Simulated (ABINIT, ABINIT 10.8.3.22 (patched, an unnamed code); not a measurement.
# A GW chain in ABINIT: Ca2Pb (Fm-3m)

Aim: the G0W0 gap of Ca2Pb (Fm-3m) on LDA, step by step.

Program: ABINIT 10.8.3.22 (patched build). Level of theory: LDA and many-body steps on it, plane waves. Results are calculated unless marked as measured.

## (1) The structure

Symmetry: Fm-3m, No. 225, cubic system. Conventional cell: a = 7.603 Å, b = 7.603 Å, c = 7.603 Å, α = 90.00°, β = 90.00°, γ = 90.00°. Ca has 4 Pb at 3.29 Å nearest. Nearest to Pb lie 8 Ca at 3.29 Å. Farther neighbours are not listed.

Structure file:

```cif
data_structure
_symmetry_space_group_name_H-M 'P 1'
_symmetry_Int_Tables_number 1
_cell_length_a 5.3762
_cell_length_b 5.3762
_cell_length_c 5.3762
_cell_angle_alpha 60.000
_cell_angle_beta 60.000
_cell_angle_gamma 60.000
_cell_volume 109.88
loop_
_atom_site_label
_atom_site_type_symbol
_atom_site_fract_x
_atom_site_fract_y
_atom_site_fract_z
_atom_site_occupancy
Ca1 Ca 0.75000 0.75000 0.75000 1
Ca2 Ca 0.25000 0.25000 0.25000 1
Pb3 Pb 0.00000 0.00000 0.00000 1
```

The cell and positions are those that the Materials Project relaxed with its own functionals (PBE, PBE+U or r2SCAN), kept fixed. Spin-orbit coupling is left out unless a step names it.

## (2) Ground state

This step: ABINIT 10.8.3.22 (patched build); DFT, LDA, plane waves, norm-conserving pseudopotentials.

The ground-state density comes first.

File run.abi:

```
acell 3*1.0 Angstrom
rprim 
  0.000000000000 3.801573480000 3.801573480000
  3.801573480000 0.000000000000 3.801573480000
  3.801573480000 3.801573480000 0.000000000000
ntypat 2
znucl 20 82
natom 3
typat 1 1 2
xred 
  0.750000000000 0.750000000000 0.750000000000
  0.250000000000 0.250000000000 0.250000000000
  0.000000000000 0.000000000000 0.000000000000
pp_dirpath "pseudos"
pseudos "Ca.upf, Pb.upf"
ecut 30
ngkpt 6 6 6
nshiftk 1
shiftk 0 0 0
kptopt 1
chksymbreak 0
nband 22
occopt 1
tolvrs 1e-10
nstep 60
prtwf 0
optforces 0
optstress 0
indata_prefix "in"
outdata_prefix "out"
tmpdata_prefix "tmp"
```

Run with:

```bash
> abinit run.abi > log
```

Numbers of over 12 decimals in the logs are rounded to 6 here.

Log:

```text
.Version 10.8.3.22 of ABINIT. v10.8.2 released Aug 2026.

 Symmetries : space group Fm -3 m (#225); Bravais cF (face-center cubic)
================================================================================
 Values of the parameters that define the memory need of the present run
     intxc =       0    ionmov =       0      iscf =       7    lmnmax =       6
     lnmax =       6     mgfft =      54  mpssoang =       3    mqgrid =    3001
     natom =       3  nloc_mem =       1    nspden =       1   nspinor =       1
    nsppol =       1      nsym =      48    n1xccc =    2501    ntypat =       2
    occopt =       1   xclevel =       1
-    mband =          22        mffmem =           1         mkmem =          16
       mpw =        5846          nfft =      157464          nkpt =          16
================================================================================
  Rough estimation (10% accuracy) of disk space for files :
================================================================================

--------------------------------------------------------------------------------
------------- Echo of variables that govern the present computation ------------
--------------------------------------------------------------------------------
 -outvars: echo values of preprocessed input variables --------
            acell      1.8897261259E+00  1.8897261259E+00  1.8897261259E+00 Bohr

      chksymbreak           0
             ecut      3.00000000E+01 Hartree
-          fftalg         112

              ixc       -1012
              kpt      0.00000000E+00  0.00000000E+00  0.00000000E+00
                       1.66666667E-01  0.00000000E+00  0.00000000E+00
                       3.33333333E-01  0.00000000E+00  0.00000000E+00
                       5.00000000E-01  0.00000000E+00  0.00000000E+00
                       1.66666667E-01  1.66666667E-01  0.00000000E+00
                       3.33333333E-01  1.66666667E-01  0.00000000E+00
                       5.00000000E-01  1.66666667E-01  0.00000000E+00
                      -3.33333333E-01  1.66666667E-01  0.00000000E+00
                      -1.66666667E-01  1.66666667E-01  0.00000000E+00
   [... 5 further rows ...]
                      -3.33333333E-01  3.33333333E-01  1.66666667E-01
                      -3.33333333E-01  5.00000000E-01  1.66666667E-01
         kptrlatt        6    0    0      0    6    0      0    0    6
          kptrlen      6.09576905E+01
P           mkmem          16
            natom           3
            nband          22
            ngfft          54      54      54
             nkpt          16
            nstep          60
             nsym          48
           ntypat           2
              occ      2.000000  2.000000  2.000000  2.000000  2.000000  2.000000
                       2.000000  2.000000  2.000000  2.000000  2.000000  2.000000
                       2.000000  2.000000  2.000000  2.000000  2.000000  0.000000
                       0.000000  0.000000  0.000000  0.000000
        optforces           0
        optstress           0
            prtwf           0
            rprim      0.0000000000E+00  3.8015734800E+00  3.8015734800E+00
[...]
spgroup         225

           tolvrs      1.00000000E-10

             xred      7.5000000000E-01  7.5000000000E-01  7.5000000000E-01
[...]
znucl       20.00000   82.00000

================================================================================

 chkinp: Checking input parameters for consistency.

================================================================================
== DATASET  1 ==================================================================
-   mpi_nproc: 1, omp_nthreads: -1 (-1 if OMP is not activated)

--- !DatasetInfo
iteration_state: {dtset: 1, }
dimensions: {natom: 3, nkpt: 16, mband: 22, nsppol: 1, nspinor: 1, nspden: 1, mpw: 5846, }
cutoff_energies: {ecut:  30.0, pawecutdg:  -1.0, }
electrons: {nelect:   3.40000000E+01, charge:   0.00000000E+00, occopt:   1.00000000E+00, tsmear:   1.00000000E-02, }

 Real(R)+Recip(G) space primitive vectors, cartesian coordinates (Bohr,Bohr^-1):
 R(1)=  0.0000000  7.1839327  7.1839327  G(1)= -0.0695998  0.0695998  0.0695998
 R(2)=  7.1839327  0.0000000  7.1839327  G(2)=  0.0695998 -0.0695998  0.0695998
 R(3)=  7.1839327  7.1839327  0.0000000  G(3)=  0.0695998  0.0695998 -0.0695998
 Unit cell volume ucvol=  7.4150958E+02 bohr^3
 Angles (23,13,12)=  6.00000000E+01  6.00000000E+01  6.00000000E+01 degrees

 getcut: wavevector=  0.0000  0.0000  0.0000  ngfft=  54  54  54
         ecut(hartree)=     30.000   => boxcut(ratio)=   2.15645

--- Pseudopotential description ------------------------------------------------
- Ca Generated using ONCVPSP code by D. R. Hamann
- 20.00000  10.00000  180309                  znucl, zion, pspdat
12 -1012 2 -1 1724                            pspcod,pspxc,lmax,lloc,mmax
     nproj     2     2     2
  pspatm : epsatm=   12.51424511
         --- l  ekb(1:nproj) -->
[...]
pspatm: atomic psp has been read  and splines computed

- Pb Generated using ONCVPSP code by D. R. Hamann
- 82.00000  14.00000  180309                  znucl, zion, pspdat
12 -1012 2 -1 1638                            pspcod,pspxc,lmax,lloc,mmax
     nproj     2     2     2
  pspatm : epsatm=   44.14136491
         --- l  ekb(1:nproj) -->
[...]
pspatm: atomic psp has been read  and splines computed

   2.35177507E+03                                ecore*ucvol(ha*bohr**3)
--------------------------------------------------------------------------------

_setup2: Arith. and geom. avg. npw (full set) are    5817.458    5817.437

================================================================================

--- !BeginCycle
iteration_state: {dtset: 1, }
solver: {iscf: 7, nstep: 60, nline: 4, wfoptalg: 0, }
tolerances: {tolvrs: 1.00E-10, }

     iter   Etot(hartree)      deltaE(h)  residm     vres2
 ETOT  1  -147.32749478006    -1.473E+02 4.056E-01 1.102E+02
 ETOT  2  -147.67216872077    -3.447E-01 7.743E-03 7.699E+00
 ETOT  3  -147.67330840397    -1.140E-03 2.953E-03 1.745E+00
 ETOT  4  -147.67349458621    -1.862E-04 1.612E-03 3.946E-01
 ETOT  5  -147.67352833853    -3.375E-05 1.428E-03 7.488E-03
 ETOT  6  -147.67353126772    -2.929E-06 1.640E-03 3.583E-04
 ETOT  7  -147.67353175944    -4.917E-07 1.006E-03 4.641E-05
 ETOT  8  -147.67353185659    -9.716E-08 1.367E-03 4.913E-06
 ETOT  9  -147.67353187583    -1.924E-08 9.775E-04 7.868E-07
 ETOT 10  -147.67353187976    -3.924E-09 8.691E-04 1.209E-07
 ETOT 11  -147.67353188055    -7.954E-10 7.542E-04 4.045E-08
 ETOT 12  -147.67353188071    -1.590E-10 5.934E-04 7.228E-10
 ETOT 13  -147.67353188075    -3.894E-11 4.824E-04 9.544E-10
 ETOT 14  -147.67353188076    -9.095E-12 3.545E-04 1.776E-11

 At SCF step   14       vres2   =  1.78E-11 < tolvrs=  1.00E-10 =>converged.

--- !ResultsGS
iteration_state: {dtset: 1, }
comment   : Summary of ground state results
lattice_vectors:
- [  0.0000000,   7.1839327,   7.1839327, ]
- [  7.1839327,   0.0000000,   7.1839327, ]
- [  7.1839327,   7.1839327,   0.0000000, ]
lattice_lengths: [  10.15962,   10.15962,   10.15962, ]
lattice_angles: [ 60.000,  60.000,  60.000, ] # degrees, (23, 13, 12)
lattice_volume:   7.4150958E+02
convergence: {deltae: -9.095E-12, res2:  1.776E-11, residm:  3.545E-04, diffor:  0.000E+00, }
etotal    :  -1.47673532E+02
entropy   :   0.00000000E+00
fermie    :   1.20238230E-01
cartesian_stress_tensor: null
pressure_GPa: null
xred      :
- [  7.5000E-01,   7.5000E-01,   7.5000E-01, Ca]
- [  2.5000E-01,   2.5000E-01,   2.5000E-01, Ca]
- [  0.0000E+00,   0.0000E+00,   0.0000E+00, Pb]
cartesian_forces: null
force_length_stats: {min: null, max: null, mean: null, }

 Integrated electronic density in atomic spheres:
 ------------------------------------------------
 Atom  Sphere_radius  Integrated_density
[...]
2        2.00000          7.56899215
    3        2.00000         10.05772113
================================================================================

 ----iterations are completed or convergence reached----

 Mean square residual over all n,k,spin=   57.621E-07; max=  35.451E-05
 reduced coordinates (array xred) for    3 atoms
       0.750000000000      0.750000000000      0.750000000000
       0.250000000000      0.250000000000      0.250000000000
       0.000000000000      0.000000000000      0.000000000000
 rms dE/dt=  0.0000E+00; max dE/dt=  0.0000E+00; dE/dt below (all hartree)
    1       0.000000000000      0.000000000000      0.000000000000
    2       0.000000000000      0.000000000000      0.000000000000
    3       0.000000000000      0.000000000000      0.000000000000

 cartesian coordinates (angstrom) at end:
    1      5.702360     5.702360     5.702360
    2      1.900787     1.900787     1.900787
    3      0.000000     0.000000     0.000000
 length scales=  1.889726125908  1.889726125908  1.889726125908 bohr
              =  1.000000000000  1.000000000000  1.000000000000 angstroms
 prteigrs : about to open file out_EIG
 Fermi (or HOMO) energy (hartree) =   0.12024   Average Vxc (hartree)=  -0.32053
 Eigenvalues (hartree) for nkpt=  16  k points:
 kpt#   1, nband= 22, wtk=  0.00463, kpt=  0.0000  0.0000  0.0000 (reduced coord)
  -1.37516   -1.37436   -0.68701   -0.68701   -0.68701   -0.68388   -0.68388   -0.68388
  -0.44264   -0.44264   -0.44264   -0.44146   -0.44146   -0.16692    0.11230    0.11230
   0.11230    0.15274    0.18699    0.18699    0.28457    0.28699
 prteigrs : prtvol=0 or 1, do not print more k-points.

--- !EnergyTerms
iteration_state     : {dtset: 1, }
comment             : Components of total free energy in Hartree
kinetic             :  6.07045076310444E+01
hartree             :  3.74844660536965E+01
xc                  : -3.42487637913456E+01
Ewald energy        : -8.63954395408478E+01
psp_core            :  3.17160444284959E+00
local_psp           : -1.20592750409794E+02
non_local_psp       : -7.79715626636104E+00
total_energy        : -1.47673531880759E+02
total_energy_eV     : -4.01840151431551E+03
band_energy         : -1.78947651203628E+01

== END DATASET(S) ==============================================================
================================================================================

 -outvars: echo values of variables after computation  --------
           etotal     -1.4767353188E+02
            nband          22
             nkpt          16
          spgroup         225
 [... the other variables as echoed above ...]

 Calculation completed.
```

Elapsed: 1.9 min, on 1 MPI rank of Arm Neoverse V1, shared host; peak memory 0.11 GiB.

Numbers from this step:

```yaml
total_energy: -4018.4015 eV
gap: 0.6721 eV
k_of_the_valence_top: 0.5, 0, 0
k_of_the_conduction_bottom: 0.5, 0.5, 0
least_direct_gap: 0.7222 eV
```

The gap is indirect, with the least direct gap 0.05 eV higher.

## (3) Empty states on the mesh, 2×2×2 mesh, 76 bands

The sums over transitions need many empty states on a uniform mesh; this step solves for them.

Changes to run.abi since step 2:

```diff
@@ -16,3 +16,3 @@
 ecut 30
-ngkpt 6 6 6
+ngkpt 2 2 2
 nshiftk 1
@@ -21,9 +21,10 @@
 chksymbreak 0
-nband 22
-occopt 1
-tolvrs 1e-10
+iscf -2
+irdden 1
+istwfk *1
+nband 76
+nbdbuf 6
+tolwfr 1e-09
 nstep 60
-prtwf 0
-optforces 0
-optstress 0
+prtvol 0
 indata_prefix "in"
```

Run with:

```bash
> abinit run.abi > log
```

Log:

```text
.Version 10.8.3.22 of ABINIT. v10.8.2 released Aug 2026.

 Symmetries : space group Fm -3 m (#225); Bravais cF (face-center cubic)
[... echo of the input left out ...]
== DATASET  1 ==================================================================
-   mpi_nproc: 1, omp_nthreads: -1 (-1 if OMP is not activated)

--- !DatasetInfo
iteration_state: {dtset: 1, }
dimensions: {natom: 3, nkpt: 3, mband: 76, nsppol: 1, nspinor: 1, nspden: 1, mpw: 5817, }
cutoff_energies: {ecut:  30.0, pawecutdg:  -1.0, }
electrons: {nelect:   3.40000000E+01, charge:   0.00000000E+00, occopt:   1.00000000E+00, tsmear:   1.00000000E-02, }

 Real(R)+Recip(G) space primitive vectors, cartesian coordinates (Bohr,Bohr^-1):
 R(1)=  0.0000000  7.1839327  7.1839327  G(1)= -0.0695998  0.0695998  0.0695998
 R(2)=  7.1839327  0.0000000  7.1839327  G(2)=  0.0695998 -0.0695998  0.0695998
 R(3)=  7.1839327  7.1839327  0.0000000  G(3)=  0.0695998  0.0695998 -0.0695998
 Unit cell volume ucvol=  7.4150958E+02 bohr^3
 Angles (23,13,12)=  6.00000000E+01  6.00000000E+01  6.00000000E+01 degrees

 getcut: wavevector=  0.0000  0.0000  0.0000  ngfft=  54  54  54
         ecut(hartree)=     30.000   => boxcut(ratio)=   2.15645

--- Pseudopotential description ------------------------------------------------
- Ca Generated using ONCVPSP code by D. R. Hamann
- 20.00000  10.00000  180309                  znucl, zion, pspdat
12 -1012 2 -1 1724                            pspcod,pspxc,lmax,lloc,mmax
     nproj     2     2     2
  pspatm : epsatm=   12.51424511
         --- l  ekb(1:nproj) -->
             0   10.026170    0.975458
             1    2.942990    0.445396
             2   -3.490458   -1.115963
 pspatm: atomic psp has been read  and splines computed

- Pb Generated using ONCVPSP code by D. R. Hamann
- 82.00000  14.00000  180309                  znucl, zion, pspdat
12 -1012 2 -1 1638                            pspcod,pspxc,lmax,lloc,mmax
     nproj     2     2     2
  pspatm : epsatm=   44.14136491
         --- l  ekb(1:nproj) -->
[...]
pspatm: atomic psp has been read  and splines computed

--------------------------------------------------------------------------------

================================================================================
 prteigrs : about to open file out_EIG
 Non-SCF case, kpt    1 (  0.00000  0.00000  0.00000), residuals and eigenvalues=
  7.09E-10  3.72E-10  4.85E-10  8.01E-10  9.79E-10  4.76E-10  5.00E-10  8.63E-10
  2.05E-10  3.60E-10  3.64E-10  3.23E-10  8.39E-10  2.97E-10  2.06E-10  4.10E-10
  6.98E-10  4.91E-10  2.88E-10  7.49E-10  2.65E-10  5.73E-10  6.63E-10  1.98E-10
[...]
1.61E-08  1.58E-07  7.87E-06  8.76E-05
 -1.3752E+00 -1.3744E+00 -6.8701E-01 -6.8701E-01 -6.8701E-01 -6.8388E-01
 -6.8388E-01 -6.8388E-01 -4.4264E-01 -4.4264E-01 -4.4264E-01 -4.4146E-01
 -4.4146E-01 -1.6692E-01  1.1230E-01  1.1230E-01  1.1230E-01  1.5274E-01
[...]
9.5890E-01  9.5890E-01  9.8757E-01  1.0095E+00  1.0514E+00  1.0514E+00
  1.0706E+00  1.0706E+00  1.0706E+00  1.1579E+00  1.1579E+00  1.1579E+00
  1.1692E+00  1.1692E+00  1.1693E+00  1.1943E+00
 prteigrs : prtvol=0 or 1, do not print more k-points.

--- !ResultsGS
iteration_state: {dtset: 1, }
comment   : Summary of ground state results
lattice_vectors:
- [  0.0000000,   7.1839327,   7.1839327, ]
- [  7.1839327,   0.0000000,   7.1839327, ]
- [  7.1839327,   7.1839327,   0.0000000, ]
lattice_lengths: [  10.15962,   10.15962,   10.15962, ]
lattice_angles: [ 60.000,  60.000,  60.000, ] # degrees, (23, 13, 12)
lattice_volume:   7.4150958E+02
convergence: {deltae:  0.000E+00, res2:  0.000E+00, residm:  9.954E-10, diffor:  0.000E+00, }
etotal    :  -1.47673532E+02
entropy   :   0.00000000E+00
fermie    :   1.20238230E-01
cartesian_stress_tensor: null
pressure_GPa: null
xred      :
- [  7.5000E-01,   7.5000E-01,   7.5000E-01, Ca]
- [  2.5000E-01,   2.5000E-01,   2.5000E-01, Ca]
- [  0.0000E+00,   0.0000E+00,   0.0000E+00, Pb]
cartesian_forces: null
force_length_stats: {min: null, max: null, mean: null, }

 Integrated electronic density in atomic spheres:
 ------------------------------------------------
 Atom  Sphere_radius  Integrated_density
[...]
================================================================================

 ----iterations are completed or convergence reached----

 Mean square residual over all n,k,spin=   52.945E-11; max=  99.540E-11
 reduced coordinates (array xred) for    3 atoms
[...]
0.250000000000      0.250000000000      0.250000000000
       0.000000000000      0.000000000000      0.000000000000

 cartesian coordinates (angstrom) at end:
    1      5.702360     5.702360     5.702360
    2      1.900787     1.900787     1.900787
    3      0.000000     0.000000     0.000000
 length scales=  1.889726125908  1.889726125908  1.889726125908 bohr
              =  1.000000000000  1.000000000000  1.000000000000 angstroms
 prteigrs : about to open file out_EIG
 Eigenvalues (hartree) for nkpt=   3  k points:
 kpt#   1, nband= 76, wtk=  0.12500, kpt=  0.0000  0.0000  0.0000 (reduced coord)
[...]
0.94839    0.94839    0.94839    0.95890    0.95890    0.95890    0.98757    1.00946
   1.05136    1.05136    1.07063    1.07063    1.07063    1.15789    1.15789    1.15789
   1.16922    1.16922    1.16927    1.19428
 prteigrs : prtvol=0 or 1, do not print more k-points.

== END DATASET(S) ==============================================================
================================================================================

 -outvars: echo values of variables after computation  --------
            nband          76
             nkpt           3
          spgroup         225
 [... the other variables as echoed above ...]

 Calculation completed.
```

It took 44 s on 1 MPI rank; peak memory 0.09 GiB.

This step gave:

```
gap                                                           : 0.6721 eV
k of the valence top                                          : 0.5, 0, 0
k of the conduction bottom                                    : 0.5, 0.5, 0
least direct gap                                              : 0.7222 eV
k points computed                                             : 3
lowest point of the top converged band, above the valence top : 28.24 eV
```

On this mesh the gap is 0.672 eV.

[end of part 1 of 2]

[Paths, hosts, dates, memory and timing lines, banners, echoed tables and standing remarks are left out of the program output.]

[Logs are printed without paths, hosts, clocks, repeated set-up lines and the standing remarks that a program may print on its own settings, such as how far it seeks lower states.]

[Runs of the session that timed out or met a known fault of the program may be left out.]

[Hosts, paths, dates, database ids (printed as entryN), source tags and the programs' standing remarks are cut or masked in the printed files.]

[G0W0 gaps are taken among the corrected bands and points alone; a level outside them can change the order at an edge.]

[Where the unnamed code stands beside ABINIT at settings called matched, ABINIT's density can come from a denser mesh and the files from another edition; pairs whose starting gaps differed by over 0.03 eV were left out, so agreement reads better than it is.]
